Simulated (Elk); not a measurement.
An input for Elk 11.2.3 (patched build) (CaS (Oldhamite)):

```
tasks
  185
  186
  187

xctype
  20

rgkmax
  8.5

gmaxvr
  18.0

lmaxapw
  10

lmaxo
  8

nxlo
  2

lorbcnd
  .true.

autolinengy
  .true.

tshift
  .false.

ngridk
  4 4 4

vkloff
  0.05 0.15 0.25

nempty
  10

swidth
  0.00551

scissor
  0.03584

gmaxrf
  2.5

wplot
  262 100 0
  0.0 0.4826

optcomp
  1 1
  2 2
  3 3

nvbse
  2

ncbse
  2

sppath
  './'

avec
  -0.0000000000 5.3724913723 5.3724913723
  5.3724913723 -0.0000000000 5.3724913723
  5.3724913723 5.3724913723 -0.0000000000

atoms
  2
  'Ca.in'
  1
  0.0000000000 0.0000000000 0.0000000000
  'S.in'
  1
  0.5000000000 0.5000000000 0.5000000000
```

The database entry behind the starting cell differs from later determinations by our own check (0.1 to 0.3 % short, probably kX units), so it need not match the best structure at ambient conditions.

```sh
OMP_NUM_THREADS=4 elk > log
```

**Question.** Estimate wall time and host memory on 4 threads of Arm Neoverse V1, shared host.

It took 29 s; on shared hardware allow 14 s to 57 s. Peak host memory was 0.13 GiB.

The matrix is small, so building the kernel's matrix elements and any screening outweighs its diagonalisation.

[Paths, hosts, dates, memory and timing lines, banners, echoed tables and standing remarks are left out of the program output.]

[Logs are printed without paths, hosts, clocks, repeated set-up lines and the standing remarks that a program may print on its own settings, such as how far it seeks lower states.]

[Runs of the session that timed out or met a known fault of the program may be left out.]

[Hosts, paths, dates, database ids (printed as entryN), source tags and the programs' standing remarks are cut or masked in the printed files.]
